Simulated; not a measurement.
## ZnSiAs2 (I-42d): spin-orbit coupling beyond the local functionals

Wanted: gaps of ZnSiAs2 (I-42d) with and without spin-orbit coupling, with cost.

Main program and level: unnamed code; density functionals with and without spin-orbit coupling, plane waves, PAW.

## (1) The starting structure

The structure is tetragonal, space group I-42d (No. 122). Conventional cell: a = 5.607 Å, b = 5.607 Å, c = 10.939 Å, α = 90.00°, β = 90.00°, γ = 90.00°. Nearest to Zn lie 4 As at 2.45 Å. Nearest to Si lie 4 As at 2.37 Å. As has 2 Si at 2.37 Å and 2 Zn at 2.45 Å nearest. Farther neighbours are not listed.

As a file:

```cif
data_structure
_symmetry_space_group_name_H-M 'I-42d'
_symmetry_Int_Tables_number 122
_cell_length_a 5.6070
_cell_length_b 5.6070
_cell_length_c 10.9387
_cell_angle_alpha 90.000
_cell_angle_beta 90.000
_cell_angle_gamma 90.000
_cell_volume 343.89
loop_
_atom_site_label
_atom_site_type_symbol
_atom_site_symmetry_multiplicity
_atom_site_Wyckoff_symbol
_atom_site_fract_x
_atom_site_fract_y
_atom_site_fract_z
_atom_site_occupancy
Zn1 Zn 4 a 0.00000 0.00000 0.00000 1
Si1 Si 4 b 0.50000 0.50000 0.00000 1
As1 As 8 d 0.73721 0.75000 0.12500 1
```

The cell and positions are those that the Materials Project relaxed with its own functionals (PBE, PBE+U or r2SCAN), kept fixed.

## (2) HSE06, 4×4×4 mesh

This step: DFT, HSE06, plane waves, PAW; PAW set soft_1.

Contents of input.yaml:

```yaml
crystal:
  lattice:
    - [-2.8034814401, 2.8034814401, 5.4693400406]
    - [2.8034814401, -2.8034814401, 5.4693400406]
    - [2.8034814401, 2.8034814401, -5.4693400406]
  atoms:
    - { symbol: Zn, position: [0.0, 0.0, 0.0] }
    - { symbol: Zn, position: [0.75, 0.25, 0.5] }
    - { symbol: Si, position: [0.5, 0.5, 0.0] }
    - { symbol: Si, position: [0.25, 0.75, 0.5] }
    - { symbol: As, position: [0.875, 0.86220828, 0.48720828] }
    - { symbol: As, position: [0.13779172, 0.625, 0.01279172] }
    - { symbol: As, position: [0.61220828, 0.125, 0.98720828] }
    - { symbol: As, position: [0.375, 0.38779172, 0.51279172] }
kpoints:
  mp_grid: { grid: [4, 4, 4] }
  band_path:
    path:
      - [0.0, 0.0, 0.0]
      - [0.0, 0.0, 0.5]
      - [0.25, 0.25, 0.25]
      - [0.0, 0.5, 0.0]
      - [0.5, 0.5, -0.5]
      - [0.3156849, 0.6843151, -0.3156849]
      - [-0.3156849, 0.3156849, 0.3156849]
      - [-0.1313698, 0.1313698, 0.5]
    npoints: 1
hamiltonian:
  xc: hse06
  pseudopotentials: { kind: paw, paw: { folder: soft_1 } }
scf:
  occupations: { method: fixed }
  n_extra_bands: 6
output:
  eigenvalues: true
```

On the command line:

```sh
$ dft run input.yaml --threads 3 --pin off --max-ram 92160MiB --backend cuda --events-out ev --progress --plain --runs-dir out --devices 1 --max-vram 13GiB
```

Numbers of over 12 decimals in the logs are rounded to 6 here.

The program printed:

```text
scf.n_extra_bands = 6 over 46 filled bands (N_el = 92.0): the run solves 52 bands
GPUs: using 1 of 1 available (devices: 1).
Engine: dft, x86_64-unknown-linux-gnu
Pseudopotentials: kind: paw
Pseudopotential: Zn, paw, valence charge 12, recommended cutoff 420 eV (normal), soft_1/Zn.paw
Pseudopotential: Si, paw, valence charge 4, recommended cutoff 420 eV (normal), soft_1/Si.paw
Pseudopotential: As, paw, valence charge 15, recommended cutoff 420 eV (normal), soft_1/As.paw
Functional definition: HSE06
  parameter a = 0.25
  parameter omega = 0.11/bohr
  exchange = pbe_x - a*pbe_x_sr(omega) + a*exact_x_sr(omega)
  correlation = pbe_c
davidson cushion auto → on  (no smearing: the cushion is to keep the highest requested band from converging to the state above it; pin scf.eigensolver.cushion to override)
device memory: the entry about to start is reckoned to put 3.7 GiB on a device that reports 40.4 GiB free (of which the cap on the GPU budget leaves the run 13.0 GiB)
GPU FFT provider: cuFFT
GPU libraries: cuBLAS 13.8.2, cuFFT 12.4.0, cuSOLVER 12.3.4
Crystal: 8 atoms, lattice volume = 171.945 Å³
Basis set: ecut = 420 eV, 3387 PW (Γ)
Bands: 52, of which v1, the nominal top of the filled ones, is band 46 counted from 1 (45 counted from 0)
Symmetry: 8 space group operations
Space group: I-42d (ITA 122), of the structure as read, at distance tolerance 5.6e-5 Å
k-points: 13 of 64 (time reversal used)
Non-local potential: Zn, projectors of the file, l = 0: 2, l = 1: 2, l = 2: 3, l = 3: 1
Non-local potential: Si, projectors of the file, l = 0: 2, l = 1: 2, l = 2: 1
Non-local potential: As, projectors of the file, l = 0: 2, l = 1: 2, l = 2: 3, l = 3: 1
PAW form: soft (Blöchl's): semilocal exchange-correlation on the pseudo side does not see the compensation charge
PAW frozen core: Zn, regenerated for the run's functional, and the local potential with it (the file was generated under x = pbe(κ = 0.804, μ = 0.219515), c = pbe(β = 0.066725))
PAW frozen core: Si, regenerated for the run's functional, and the local potential with it (the file was generated under x = pbe(κ = 0.804, μ = 0.219515), c = pbe(β = 0.066725))
PAW frozen core: As, regenerated for the run's functional, and the local potential with it (the file was generated under x = pbe(κ = 0.804, μ = 0.219515), c = pbe(β = 0.066725))
PAW one-centre angular grid: Zn, 590 points (default); XC on 64 Gauss nodes
PAW one-centre angular grid: Si, 110 points (default); XC on 64 Gauss nodes
PAW one-centre angular grid: As, 590 points (default); XC on 64 Gauss nodes
Initial density: superposition of atomic densities (chi_scale 0.1, normalization cell, long waves kept (reshape's long-wave potential 0.02 eV rms))
Initial wavefunctions: pseudopotential atomic-orbital guess
GPU buffer pool allocated for 110592 grid points (all kernels)
[...]
Frozen-core exchange: fock
SCF iter   1: F=—  HF=-27341.701162 eV  |F-HF|=—  |Δ(HF+E_count)|=         —  Δρ=1.06e-4  dr2=1.38e-5  ethr=1.61e-6  ⟨swp⟩=3.3  Hψ=1542  notcnv=0
preconditioner: auto → none  [insulator: Δε(μ)=1.779 eV  Ē_g=10.547 eV  n_scr=36 (ndim 8)  ℏωp=20.4 eV  f_vac=0.029]
SCF iter   2: F=—  HF=-27341.701168 eV  |F-HF|=—  |Δ(HF+E_count)|=   5.64e-6  Δρ=4.81e-5  dr2=2.64e-6  ethr=1.08e-8  ⟨swp⟩=4.4  Hψ=2777  notcnv=0
SCF iter   3: F=—  HF=-27341.701172 eV  |F-HF|=—  |Δ(HF+E_count)|=   4.10e-6  Δρ=1.31e-5  dr2=4.42e-7  ethr=2.09e-9  ⟨swp⟩=4.8  Hψ=2407  notcnv=0
SCF iter   4: F=—  HF=-27341.701172 eV  |F-HF|=—  |Δ(HF+E_count)|=   1.91e-8  Δρ=1.29e-5  dr2=2.21e-7  ethr=3.51e-10  ⟨swp⟩=4.0  Hψ=1981  notcnv=0
SCF iter   5: F=-27341.701171 eV  HF=-27341.701171 eV  |F-HF|=4.78e-8  |Δ(HF+E_count)|=   1.13e-7  Δρ=4.95e-6  dr2=4.58e-8  ethr=2.11e-10  ⟨swp⟩=3.0  Hψ=1652  notcnv=0
SCF 3 converged in 5 iterations: F = -27341.701171 eV  dr2 = 4.58e-8
[...]
hybrid outer 2: dexx = +6.525e-6 eV, tail = 2.92e-7 eV, Δε = 7.66e-3 eV (about 3.42e-4 eV left of the loop's levels)
device memory: the entry about to start is reckoned to put 1.4 GiB on a device that reports 41.3 GiB free (of which the cap on the GPU budget leaves the run 13.0 GiB)
NSCF: frozen V_eff on 8 k-points
hybrid SCF converged: 2 outer / 11 inner (+7 warm-up), last move |dexx| = 6.53e-6 eV, tail = 2.92e-7 eV
Stability not checked: this state was not tested for a lower state beside it, because the functional holds exact exchange (a hybrid, or Hartree-Fock), whose exchange loop this test does not read (fock_operator; see scf.lower_state_search)
Free energy (F): -27341.701172 eV
Frozen-core exchange: fock
Harris-Foulkes:  -27341.701172 eV  (|F-HF|=4.78e-8)
Internal energy: -27341.701172 eV  (E = F + TS)
E sigma→0 (E₀):  -27341.701172 eV
Fermi energy:    7.234800 eV
--- Per-component energies (eV) ---
  E_band       = -1242.064028
  E_kinetic    = 764.237518
  E_local      = -13267.652728  (includes V_loc(G=0)·N_el)
  E_nonlocal   = 114.349978
  E_hartree    = 6591.886178
  E_xc         = -446.554575
  E_vxc        = -398.119214  (∫ρ·V_xc dr)
  E_exx        = -339.575649  (= α·E_x^exact, valence–valence)
  E_paw        = -12643.028703  (= ΣΔE_a)
  E_vpaw       = -959.492652  (= ΣTr[D̂ρ^β])
  E_aug_tail   = -0.000460  (compensation charges beyond the density's cutoff)
  E_ewald      = -8113.484890
  E_core_change = -1.877840  (= ΣΔE_core)
  E_smearing   = -0.000000  (= −TS)
  E_closure    = -0.000000  (closes the sum)
  Σ components = -27341.701172   (vs F -27341.701172, Δ=-3.64e-12)
--- Band table (eV; the first three rows and the last of 13) ---
  k-point 0: bands = [... 42 lower, 4.6367, 7.1055, 7.1055, 7.2348, 9.0141, 9.2949, 9.6664, 11.0318, ... 2 higher]
  k-point 1: bands = [... 42 lower, 5.0536, 5.5172, 5.9385, 6.8867, 9.7219, 10.2872, 10.7761, 11.5640, ... 2 higher]
  k-point 2: bands = [... 42 lower, 6.0100, 6.0100, 6.5349, 6.5349, 9.2392, 9.2392, 10.8087, 10.8087, ... 2 higher]
  k-point 12: bands = [... 42 lower, 5.1579, 5.1579, 5.9354, 5.9354, 9.1880, 9.1880, 9.3781, 9.3781, ... 2 higher]
```

Wall time 49 s (1 × NVIDIA H100 80GB HBM3 (shared by 6 runs) with 3 threads of AMD EPYC 7R13 (Zen 3), shared host); peak memory 1.6 GiB; 92 s of CPU time.

Numbers from this step:

| Quantity | Value |
| --- | --- |
| gap | 1.779 eV |
| valence top at | Γ |
| conduction bottom at | Γ |
| least direct gap | 1.779 eV |
| exact-exchange fraction | 0.25 |

The gap is direct, at Γ.

## (3) HSE06+SOC, 4×4×4 mesh

The many-body steps leave out spin-orbit coupling, so its effect is taken from a two-component run, with twice the bands.

This step: DFT, HSE06 with spin-orbit coupling, plane waves, PAW; PAW set soft_1.

Edit input.yaml of step 2 so:

```diff
@@ -29,6 +29,9 @@
   xc: hse06
-  pseudopotentials: { kind: paw, paw: { folder: soft_1 } }
+  pseudopotentials: { kind: paw_fr, paw: { folder: soft_1 } }
 scf:
-  occupations: { method: fixed }
-  n_extra_bands: 6
+  occupations: { method: fermi_dirac, width: 0.02 }
+  n_extra_bands: 12
+magnetization:
+  noncollinear: true
+  spin_orbit: true
 output:
```

The program printed:

```text
[...]
GPUs: using 1 of 1 available (devices: 1).
[...]
non-collinear run that drives no moment, with spin-orbit: no starting moment large enough to seed its density (crystal.atoms[].spin), no starting occupations that ask for one, no magnetisation constraint and no magnetic field, so the semilocal B_xc is pinned to zero
[...]
GPU FFT provider: cuFFT
GPU libraries: cuBLAS 13.8.2, cuFFT 12.4.0, cuSOLVER 12.3.4
Crystal: 8 atoms, lattice volume = 171.945 Å³
Basis set: ecut = 420 eV, 3387 PW (Γ)
Bands: 104, of which v1, the nominal top of the filled ones, is band 92 counted from 1 (91 counted from 0)
Symmetry: 8 space group operations + 8 with time reversal
[...]
k-points: 13 of 64 (time reversal used)
Projection manifold: j_resolved (fully-relativistic pseudo-atomic orbitals)
[...]
GPU buffer pool allocated for 110592 grid points (all kernels)
[...]
SCF iter   1: F=—  HF=-27336.633543 eV  |F-HF|=—  |Δ(HF+E_count)|=         —  Δρ=4.12e-2  dr2=2.06e0  dr2_m=0.00e0 (ungated)  ethr=1.00e-1  |M|=0.00e0 ∫|m|=0.00e0 μB  |m|>n=0.0e0 m-floor=0.0e0 τ_xc=0.0e0  β_m=0.30  ⟨swp⟩=4.7  Hψ=4923  notcnv=0
[...]
SCF iter   4: F=—  HF=-27336.453217 eV  |F-HF|=—  |Δ(HF+E_count)|=   2.08e-2  Δρ=1.49e-3  dr2=2.16e-3  dr2_m=0.00e0 (ungated)  ethr=1.85e-6  |M|=0.00e0 ∫|m|=0.00e0 μB  |m|>n=0.0e0 m-floor=0.0e0 τ_xc=0.0e0  β_m=0.53  ⟨swp⟩=6.6  Hψ=9004  notcnv=0  defer=20
eigensolver tolerance schedule calibrated: the retry pair's looser diagonalisation under-reported the residual by θ = 0.21 (0.10/decade); ethr = c·dr2/N_el runs at the constant in force after the calibration composes with the one it found (an armed cap, an earlier calibration), c = 9.1e-2
SCF iter   5: F=—  HF=-27336.453131 eV  |F-HF|=—  |Δ(HF+E_count)|=   8.59e-5  Δρ=7.68e-4  dr2=6.82e-4  dr2_m=0.00e0 (ungated)  ethr=1.85e-6  |M|=0.00e0 ∫|m|=0.00e0 μB  |m|>n=0.0e0 m-floor=0.0e0 τ_xc=0.0e0  β_m=0.60  ⟨swp⟩=4.2  Hψ=3487  notcnv=0  defer=16
SCF iter   6: F=-27336.453223 eV  HF=-27336.453267 eV  |F-HF|=4.42e-5  |Δ(HF+E_count)|=   1.36e-4  Δρ=1.96e-4  dr2=5.18e-5  dr2_m=0.00e0 (ungated)  ethr=6.76e-7  |M|=0.00e0 ∫|m|=0.00e0 μB  |m|>n=0.0e0 m-floor=0.0e0 τ_xc=0.0e0  ⟨swp⟩=4.0  Hψ=2948  notcnv=0  defer=9
SCF 1 stopped early in 6 iterations: F = -27336.453223 eV  dr2 = 5.18e-5
[...]
GPU FFT provider: cuFFT
GPU libraries: cuBLAS 13.8.2, cuFFT 12.4.0, cuSOLVER 12.3.4
Projection manifold: j_resolved (fully-relativistic pseudo-atomic orbitals)
[...]
GPU buffer pool allocated for 110592 grid points (all kernels)
[...]
Frozen-core exchange: fock
SCF iter   1: F=—  HF=-27337.666381 eV  |F-HF|=—  |Δ(HF+E_count)|=         —  Δρ=1.67e-2  dr2=2.77e-1  dr2_m=0.00e0 (ungated)  ethr=5.63e-7  |M|=0.00e0 ∫|m|=0.00e0 μB  |m|>n=0.0e0 m-floor=0.0e0 τ_xc=0.0e0  β_m=0.30  ⟨swp⟩=10.5  Hψ=7806  notcnv=0
[...]
SCF iter   6: F=-27337.601345 eV  HF=-27337.601355 eV  |F-HF|=1.02e-5  |Δ(HF+E_count)|=   1.62e-5  Δρ=8.15e-5  dr2=2.41e-5  dr2_m=0.00e0 (ungated)  ethr=5.91e-8  |M|=0.00e0 ∫|m|=0.00e0 μB  |m|>n=0.0e0 m-floor=0.0e0 τ_xc=0.0e0  ⟨swp⟩=4.0  Hψ=3649  notcnv=0
SCF 2 stopped early in 6 iterations: F = -27337.601345 eV  dr2 = 2.41e-5
[...]
hybrid outer 1: dexx = +4.369e-2 eV, tail = 2.64e-4 eV
GPU FFT provider: cuFFT
GPU libraries: cuBLAS 13.8.2, cuFFT 12.4.0, cuSOLVER 12.3.4
Projection manifold: j_resolved (fully-relativistic pseudo-atomic orbitals)
GPU buffer pool allocated for 110592 grid points (all kernels)
[...]
Frozen-core exchange: fock
SCF iter   1: F=—  HF=-27337.601721 eV  |F-HF|=—  |Δ(HF+E_count)|=         —  Δρ=6.45e-5  dr2=8.56e-6  dr2_m=0.00e0 (ungated)  ethr=1.43e-6  |M|=0.00e0 ∫|m|=0.00e0 μB  |m|>n=0.0e0 m-floor=0.0e0 τ_xc=0.0e0  β_m=0.30  ⟨swp⟩=6.4  Hψ=3113  notcnv=0
[...]
SCF iter   6: F=-27337.601734 eV  HF=-27337.601734 eV  |F-HF|=3.95e-9  |Δ(HF+E_count)|=   3.78e-8  Δρ=1.30e-6  dr2=1.85e-8  dr2_m=0.00e0 (ungated)  ethr=2.56e-12  |M|=0.00e0 ∫|m|=0.00e0 μB  |m|>n=0.0e0 m-floor=0.0e0 τ_xc=0.0e0  ⟨swp⟩=4.2  Hψ=7469  notcnv=0
SCF 3 converged in 6 iterations: F = -27337.601734 eV  dr2 = 1.85e-8
[...]
NSCF: frozen V_eff on 8 k-points
[...]
Magnetization: |M| = 0.0000 μB,  M = (+0.0000, +0.0000, +0.0000) μB
Absolute magnetization: 0.0000 μB (∫|m|)
  site 0: m = (+0.0000, +0.0000, +0.0000) μB, |m| = 0.0000 μB  (R = 1.01 Å)
  site 1: m = (+0.0000, +0.0000, +0.0000) μB, |m| = 0.0000 μB  (R = 1.01 Å)
  site 2: m = (+0.0000, +0.0000, +0.0000) μB, |m| = 0.0000 μB  (R = 0.98 Å)
  site 3: m = (+0.0000, +0.0000, +0.0000) μB, |m| = 0.0000 μB  (R = 0.98 Å)
  site 4: m = (+0.0000, +0.0000, +0.0000) μB, |m| = 0.0000 μB  (R = 0.98 Å)
  site 5: m = (+0.0000, +0.0000, +0.0000) μB, |m| = 0.0000 μB  (R = 0.98 Å)
  site 6: m = (+0.0000, +0.0000, +0.0000) μB, |m| = 0.0000 μB  (R = 0.98 Å)
  site 7: m = (+0.0000, +0.0000, +0.0000) μB, |m| = 0.0000 μB  (R = 0.98 Å)
Free energy (F): -27337.601734 eV
Frozen-core exchange: fock
[...]
Internal energy: -27337.601734 eV  (E = F + TS)
E sigma→0 (E₀):  -27337.601734 eV
Fermi energy:    8.160353 eV
[...]
--- Band table (eV; the first three rows and the last of 13) ---
  k-point 0: bands = [... 88 lower, 7.2117, 7.2117, 7.3062, 7.3062, 9.0143, 9.0143, 9.2949, 9.2949, ... 8 higher]
  k-point 1: bands = [... 88 lower, 5.9016, 5.9689, 6.8907, 6.8920, 9.7209, 9.7224, 10.2625, 10.3086, ... 8 higher]
  k-point 2: bands = [... 88 lower, 6.5283, 6.5283, 6.5558, 6.5558, 9.2308, 9.2308, 9.2478, 9.2478, ... 8 higher]
  k-point 12: bands = [... 88 lower, 5.9378, 5.9378, 5.9378, 5.9378, 9.1876, 9.1876, 9.1876, 9.1876, ... 8 higher]
```

Wall time 4.2 min (1 × NVIDIA H100 80GB HBM3 (shared by 6 runs) with 3 threads); peak memory 3.8 GiB.

Numbers from this step:

```yaml
gap: 1.708 eV
valence_top_at: Γ
conduction_bottom_at: Γ
least_direct_gap: 1.708 eV
exact_exchange_fraction: 0.25
```

The gap stands −0.07 eV against HSE06.

## (4) Together

Times are wall times on 1 × NVIDIA H100 80GB HBM3 (shared by 6 runs) with 3 threads of AMD EPYC 7R13 (Zen 3), shared host, good to a factor of about two.

```csv
level,gap (eV),with coupling (eV),change (eV),time,with coupling
HSE06,1.78,1.71,−0.07,49 s,4.2 min
```

## (5) Summary of results

| Quantity | Value |
| --- | --- |
| HSE06 | 1.78 eV |
| HSE06+SOC | 1.71 eV |

**Reading.** Spin-orbit coupling changes the gap by −0.07 eV and the least direct gap by −0.07 eV.

[Paths, hosts, dates, memory and timing lines, banners, echoed tables and standing remarks are left out of the program output.]

[Logs are printed without paths, hosts, clocks, repeated set-up lines and the standing remarks that a program may print on its own settings, such as how far it seeks lower states.]

[Runs of the session that timed out or met a known fault of the program may be left out.]

[Cells called generated may have been cut or substituted from an entry of the Crystallography Open Database or the Materials Project.]

[Hosts, paths, dates, database ids (printed as entryN), source tags and the programs' standing remarks are cut or masked in the printed files.]
